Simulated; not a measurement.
## CeH2 (Fm-3m): phonon inputs changed

Which inputs matter for the phonons of CeH2 (Fm-3m), and which break the run?

Calculated with an electronic-structure code; DFT PBEsol, scalar-relativistic, plane waves, PAW.

Report form: the programs' logs are mostly left out.

In doubt: a part-filled 4f shell, where there is one, can sit in one of many states, so energies may not be the lowest and differences between runs may mislead; derivatives with an open 4f shell can jump between states, which bears on forces and vibrations.

## Step 1: The starting structure

Symmetry: Fm-3m, No. 225, cubic system. Conventional cell: a = 5.390 Å, b = 5.390 Å, c = 5.390 Å, α = 90.00°, β = 90.00°, γ = 90.00°. Nearest to Ce lie 8 H at 2.33 Å. Nearest to H lie 4 Ce at 2.33 Å. Farther neighbours are not listed.

## Step 2: Modes at Γ

The cell comes from relaxations at this level that are not shown. The zone centre comes first: it holds the modes that light can see, as far as symmetry allows. No field response is asked, since the mesh shows no gap.

Contents of input.yaml:

```yaml
crystal:
  lattice:
    - [0.0, 2.694884561, 2.694884561]
    - [2.694884561, 0.0, 2.694884561]
    - [2.694884561, 2.694884561, 0.0]
  atoms:
    - { symbol: Ce, position: [0.0, 0.0, 0.0], spin: 0.67 }
    - { symbol: H, position: [0.25, 0.25, 0.25] }
    - { symbol: H, position: [0.75, 0.75, 0.75] }
kpoints:
  mp_grid: { grid: [16, 16, 16] }
hamiltonian:
  xc: pbesol
scf:
  occupations: { method: gaussian, width: 0.15 }
output:
  eigenvalues: true
  populations: true
magnetization:
  spin_polarized: true
phonons:
  method: dfpt
```

Run with:

```bash
$ dft run input.yaml --threads 4 --pin off --max-ram 14336MiB --backend cpu --events-out ev --progress --plain --runs-dir out
```

It took 35 s on 4 threads of Intel Xeon Platinum 8488C (Sapphire Rapids), shared host; peak memory 1.4 GiB; 2 min of CPU time.

This step gave:

```yaml
magnetization: 0.7262 μB
absolute_magnetization: 0.7410 μB
site_moments: 0.6079, 0.001779, 0.001779 μB
volume_per_atom: 13.05 Å³
gap_on_the_k_mesh: 0 eV
sum_rule_residual_before_enforcement: 2.48e-5 eV/Å²
point_group: m-3m
highest_optical_mode_at_the_zone_centre_no_lo_to_term: 1006 cm⁻¹
lowest_optical_zone_centre_mode: 906.4 cm⁻¹
```

Patterns of degenerate modes are one choice out of their space. The modes at Γ (shares of kinetic energy by element, %):

| mode | frequency (cm⁻¹) | symmetry | Ce % | H % |
| --- | --- | --- | --- | --- |
| 1 | 0.0 | acoustic | 99 | 1 |
| 2 | 0.0 | acoustic | 99 | 1 |
| 3 | 0.0 | acoustic | 99 | 1 |
| 4 | 906.4 | T1u | 1 | 99 |
| 5 | 906.4 | T1u | 1 | 99 |
| 6 | 906.4 | T1u | 1 | 99 |
| 7 | 1006.2 | T2g | 0 | 100 |
| 8 | 1006.2 | T2g | 0 | 100 |
| 9 | 1006.2 | T2g | 0 | 100 |

Displacements in mode 5 (906.4 cm⁻¹), the largest set to 1:
```
Ce1  0.00  0.00 -0.01
H2   0.00  0.00  1.00
H3   0.00  0.00  1.00
```

Displacements in mode 7 (1006.2 cm⁻¹), the largest set to 1:
```
Ce1  0.00  0.00  0.00
H2  -0.13 -0.67 -1.00
H3   0.13  0.67  1.00
```

Before it was imposed, the acoustic sum rule was missed by 2.5e-5 eV/Å². Small misses are needed for a sound result but don't prove that mesh and cutoff are converged. The lowest optical mode is real, 906 cm⁻¹.

## Step 3: The dispersion

Stability and thermal properties need the whole zone. Linear response on a 4×4×4 q mesh gives force constants as far as a supercell of that size would.

input.yaml: that of step 2 with these lines changed.

```diff
@@ -22 +22,8 @@
   method: dfpt
+  qmesh: [4, 4, 4]
+  temperatures: { t_max: 1000, t_step: 50 }
+  qpath:
+    path:
+      - [[0.0, 0.0, 0.0], [0.5, 0.0, 0.5], [0.625, 0.25, 0.625]]
+      - [[0.375, 0.375, 0.75], [0.0, 0.0, 0.0], [0.5, 0.5, 0.5], [0.5, 0.25, 0.75], [0.5, 0.0, 0.5]]
+    npoints: 10
```

Run time: 22 min. Hardware: 4 threads; peak memory 8.8 GiB.

Numbers from this step:

```yaml
sum_rule_residual_before_enforcement: 2.17e-5 eV/Å²
lowest_frequency_on_the_path: 0 cm⁻¹
highest_frequency_on_the_path_or_at_a_solved_wavevector: 1006 cm⁻¹
mean_frequency: 659.4 cm⁻¹
debye_temperature_second_moment: 1429 K
logarithmic_mean_frequency: 440 cm⁻¹
lowest_mode_on_the_q_mesh_acoustic_modes_at_gamma_apart: 50.13 cm⁻¹
zero_point_energy_per_atom: 122.6 meV
heat_capacity_at_300_k: 11.98 J/(mol atoms K)
vibrational_entropy_at_300_k: 15.81 J/(mol atoms K)
edges_of_the_widest_gap_between_branches_on_path_and_mesh: 154.6, 878.1 cm⁻¹
```

Frequencies (cm⁻¹) solved at each irreducible wavevector; negative means imaginary. Frequencies by wavevector, by row:

| q in reciprocal lattice units | star | mode 1 | mode 2 | mode 3 | mode 4 | mode 5 | mode 6 | mode 7 | mode 8 | mode 9 |
| --- | --- | --- | --- | --- | --- | --- | --- | --- | --- | --- |
| 0 0 0 | 1 | 0 | 0 | 0 | 906.4 | 906.4 | 906.4 | 1006 | 1006 | 1006 |
| 0 0 0.25 | 8 | 50.1 | 50.1 | 106.8 | 895.6 | 895.6 | 925.6 | 973.5 | 998.3 | 998.3 |
| 0 0 -0.5 | 4 | 71.9 | 71.9 | 142.6 | 890.3 | 890.3 | 892.2 | 975.8 | 986.9 | 986.9 |
| 0 0.25 0.25 | 6 | 78.7 | 78.7 | 107.1 | 891.9 | 891.9 | 948.6 | 949.7 | 994.4 | 994.4 |
| 0 0.25 -0.5 | 24 | 92.5 | 105.4 | 139.8 | 886.9 | 890.8 | 912.2 | 959.7 | 980.4 | 980.6 |
| 0 0.25 -0.25 | 12 | 67.5 | 111 | 125 | 887.2 | 889.9 | 936.4 | 949 | 981.6 | 987.6 |
| 0 -0.5 -0.5 | 3 | 114.8 | 114.8 | 154.6 | 878.1 | 895.5 | 895.5 | 970.4 | 970.4 | 977.1 |
| 0.25 -0.5 -0.25 | 6 | 94.8 | 135.5 | 135.5 | 883.3 | 888.4 | 933.1 | 933.1 | 960.7 | 990.4 |

Symmetry leaves 8 wavevectors to solve. The lowest mode among them, the acoustic zeros apart, lies at q = (0, 0, 0.25) and is real, 50.1 cm⁻¹.

## Step 4: Test: SCF threshold 0.001 eV

The change under test: SCF threshold 0.001 eV. Left out, the threshold of a response run is 1e-10 eV or tighter, since second derivatives need a tighter ground state than energies do; the typed value is looser. Against the base run the input also has a 2×2×2 q mesh and a cap on SCF iterations.

input.yaml: that of step 3 with these lines changed.

```diff
@@ -15,2 +15,4 @@
   occupations: { method: gaussian, width: 0.15 }
+  max_iter: 70
+  convergence: { dr2_threshold: 0.001 }
 output:
@@ -22,3 +24,3 @@
   method: dfpt
-  qmesh: [4, 4, 4]
+  qmesh: [2, 2, 2]
   temperatures: { t_max: 1000, t_step: 50 }
```

The job ended after 1.9 min (4 threads; peak memory 3.5 GiB; 7.1 min of CPU time).

Numbers from this step:

```yaml
magnetization: 0.7265 μB
absolute_magnetization: 0.7413 μB
site_moments: 0.6081, 0.001782, 0.001782 μB
sum_rule_residual_before_enforcement: 0.03613 eV/Å²
mean_frequency: 660.4 cm⁻¹
debye_temperature_second_moment: 1428 K
logarithmic_mean_frequency: 446.3 cm⁻¹
lowest_mode_on_the_q_mesh_acoustic_modes_at_gamma_apart: 71.93 cm⁻¹
zero_point_energy_per_atom: 122.8 meV
heat_capacity_at_300_k: 11.96 J/(mol atoms K)
vibrational_entropy_at_300_k: 15.46 J/(mol atoms K)
```

Frequencies (cm⁻¹) solved at each irreducible wavevector; negative means imaginary. Frequencies by wavevector, by row:

| q in reciprocal lattice units | star | mode 1 | mode 2 | mode 3 | mode 4 | mode 5 | mode 6 | mode 7 | mode 8 | mode 9 |
| --- | --- | --- | --- | --- | --- | --- | --- | --- | --- | --- |
| 0 0 0 | 1 | 0 | 0 | 0 | 906.4 | 906.4 | 906.4 | 1006 | 1006 | 1006 |
| 0 0 -0.5 | 4 | 71.9 | 71.9 | 142.6 | 890.3 | 890.3 | 892.2 | 975.8 | 986.9 | 986.9 |
| 0 -0.5 -0.5 | 3 | 114.8 | 114.8 | 154.6 | 878.1 | 895.6 | 895.6 | 970.4 | 970.4 | 977.4 |

Patterns of degenerate modes are one choice out of their space. Modes at Γ, with each element's share of the kinetic energy:

(Unchanged from step 2.)

With SCF threshold 0.001 eV the modes at Γ move by less than 0.1 cm⁻¹. The program converged the ground state far past the typed threshold, as a response run does, so the frequencies hardly move; the sum-rule residuals can still show it.

## Step 5: Test: cold smearing 0.2 eV

The change under test: cold smearing 0.2 eV. Smearing changes how the states near the Fermi level or the gap screen a displacement. Against the base run the input also has a 2×2×2 q mesh.

input.yaml: that of step 4 with these lines changed.

```diff
@@ -14,5 +14,3 @@
 scf:
-  occupations: { method: gaussian, width: 0.15 }
-  max_iter: 70
-  convergence: { dr2_threshold: 0.001 }
+  occupations: { method: cold, width: 0.2 }
 output:
```

Elapsed: 2 min, on 4 threads; peak memory 3.5 GiB; 7.6 min of CPU time.

This step gave:

- magnetization: 0.7202 μB
- absolute magnetization: 0.7352 μB
- site moments: 0.6018, 0.001672, 0.001672 μB
- sum-rule residual before enforcement: 3.07e-5 eV/Å²
- mean frequency: 660.3 cm⁻¹
- Debye temperature (second moment): 1427 K
- logarithmic mean frequency: 447 cm⁻¹
- lowest optical zone-centre mode: 906.0 cm⁻¹
- lowest mode on the q mesh (acoustic modes at Γ apart): 72.62 cm⁻¹
- heat capacity at 300 K: 11.97 J/(mol atoms K)
- vibrational entropy at 300 K: 15.42 J/(mol atoms K)
- edges of the widest gap between branches, on path and mesh: 155, 877.4 cm⁻¹

Frequencies (cm⁻¹) solved at each irreducible wavevector; negative means imaginary. Frequencies by wavevector, by row:

| q in reciprocal lattice units | star | mode 1 | mode 2 | mode 3 | mode 4 | mode 5 | mode 6 | mode 7 | mode 8 | mode 9 |
| --- | --- | --- | --- | --- | --- | --- | --- | --- | --- | --- |
| 0 0 0 | 1 | 0 | 0 | 0 | 906 | 906 | 906 | 1006 | 1006 | 1006 |
| 0 0 -0.5 | 4 | 72.6 | 72.6 | 143.2 | 890 | 890 | 891.7 | 975.4 | 986.3 | 986.3 |
| 0 -0.5 -0.5 | 3 | 115.4 | 115.4 | 155 | 877.4 | 895.2 | 895.2 | 969.9 | 969.9 | 976.7 |

Patterns of degenerate modes are one choice out of their space. The modes at Γ (shares of kinetic energy by element, %):

| mode | frequency (cm⁻¹) | symmetry | Ce % | H % |
| --- | --- | --- | --- | --- |
| 1 | 0.0 | acoustic | 99 | 1 |
| 2 | 0.0 | acoustic | 99 | 1 |
| 3 | 0.0 | acoustic | 99 | 1 |
| 4 | 906.0 | T1u | 1 | 99 |
| 5 | 906.0 | T1u | 1 | 99 |
| 6 | 906.0 | T1u | 1 | 99 |
| 7 | 1005.6 | T2g | 0 | 100 |
| 8 | 1005.6 | T2g | 0 | 100 |
| 9 | 1005.6 | T2g | 0 | 100 |

With cold smearing 0.2 eV the modes at Γ move by up to 0.6 cm⁻¹.

## Step 6: Test: a typed displacement of 0.0005 Å

The change under test: a typed displacement of 0.0005 Å. A short step drowns in force noise and a long one picks up anharmonic terms. Against the base run the input also has finite displacements, to which this key belongs, in place of linear response, in a 2×2×2 supercell.

input.yaml: that of step 5 with these lines changed.

```diff
@@ -14,6 +14,5 @@
 scf:
-  occupations: { method: cold, width: 0.2 }
+  occupations: { method: gaussian, width: 0.15 }
 output:
   eigenvalues: true
-  populations: true
 magnetization:
@@ -21,4 +20,4 @@
 phonons:
-  method: dfpt
-  qmesh: [2, 2, 2]
+  method: fd
+  supercell: [2, 2, 2]
   temperatures: { t_max: 1000, t_step: 50 }
@@ -29 +28,2 @@
     npoints: 10
+  amplitude: 0.0005
```

Run time: 5 min. Hardware: 4 threads; peak memory 6.3 GiB.

This step gave:

| Property | Result |
| --- | --- |
| magnetization | 5.810 μB |
| absolute magnetization | 5.928 μB |
| atoms in the supercell | 24 |
| sum-rule residual before enforcement | 2.26e-4 eV/Å² |
| mean frequency | 660.4 cm⁻¹ |
| Debye temperature (second moment) | 1428 K |
| logarithmic mean frequency | 446.3 cm⁻¹ |
| lowest optical zone-centre mode | 906.4 cm⁻¹ |
| heat capacity at 300 K | 11.96 J/(mol atoms K) |
| vibrational entropy at 300 K | 15.46 J/(mol atoms K) |

Patterns of degenerate modes are one choice out of their space. The modes at Γ (shares of kinetic energy by element, %):

(Unchanged from step 2.)

With finite displacements and a typed displacement of 0.0005 Å in place of linear response, the modes at Γ move by less than 0.1 cm⁻¹.

## Step 7: What came out

* highest optical mode at the zone centre (no LO-TO term), base: 1006 cm⁻¹
* lowest optical zone-centre mode, base: 906 cm⁻¹
* highest optical mode at the zone centre (no LO-TO term), SCF threshold 0.001 eV: 1006 cm⁻¹
* lowest optical zone-centre mode, SCF threshold 0.001 eV: 906 cm⁻¹
* highest optical mode at the zone centre (no LO-TO term), cold smearing 0.2 eV: 1006 cm⁻¹
* lowest optical zone-centre mode, cold smearing 0.2 eV: 906 cm⁻¹
* highest optical mode at the zone centre (no LO-TO term), a typed displacement of 0.0005 Å: 1006 cm⁻¹
* lowest optical zone-centre mode, a typed displacement of 0.0005 Å: 906 cm⁻¹

In words: With SCF threshold 0.001 eV the modes at Γ move by less than 0.1 cm⁻¹. The program converged the ground state far past the typed threshold, as a response run does, so the frequencies hardly move; the sum-rule residuals can still show it. With cold smearing 0.2 eV the modes at Γ move by up to 0.6 cm⁻¹. With finite displacements and a typed displacement of 0.0005 Å in place of linear response, the modes at Γ move by less than 0.1 cm⁻¹. The ferromagnetic order comes from parallel starting moments and need not be the ground state. The magnetic start carried on was not the lowest tried: another (antiferromagnetic, q = (0.5, 0.5, 0.5)) ended 1.6 meV/atom lower in single points. With no gap, or one that is small against the smearing, the frequencies hang on the k mesh and the smearing, most of all near Kohn anomalies. The 4f shell is treated without a U, so valence and screening may be off. Spin-orbit coupling is left out, which can matter for the heavy elements here. These are harmonic frequencies at zero temperature: anharmonic shifts, linewidths and thermal expansion are left out.

[Logs are printed without paths, hosts, clocks, repeated set-up lines and the standing remarks that a program may print on its own settings, such as how far it seeks lower states.]

[Hosts, paths, dates, database ids (printed as entryN), source tags and the programs' standing remarks are cut or masked in the printed files.]
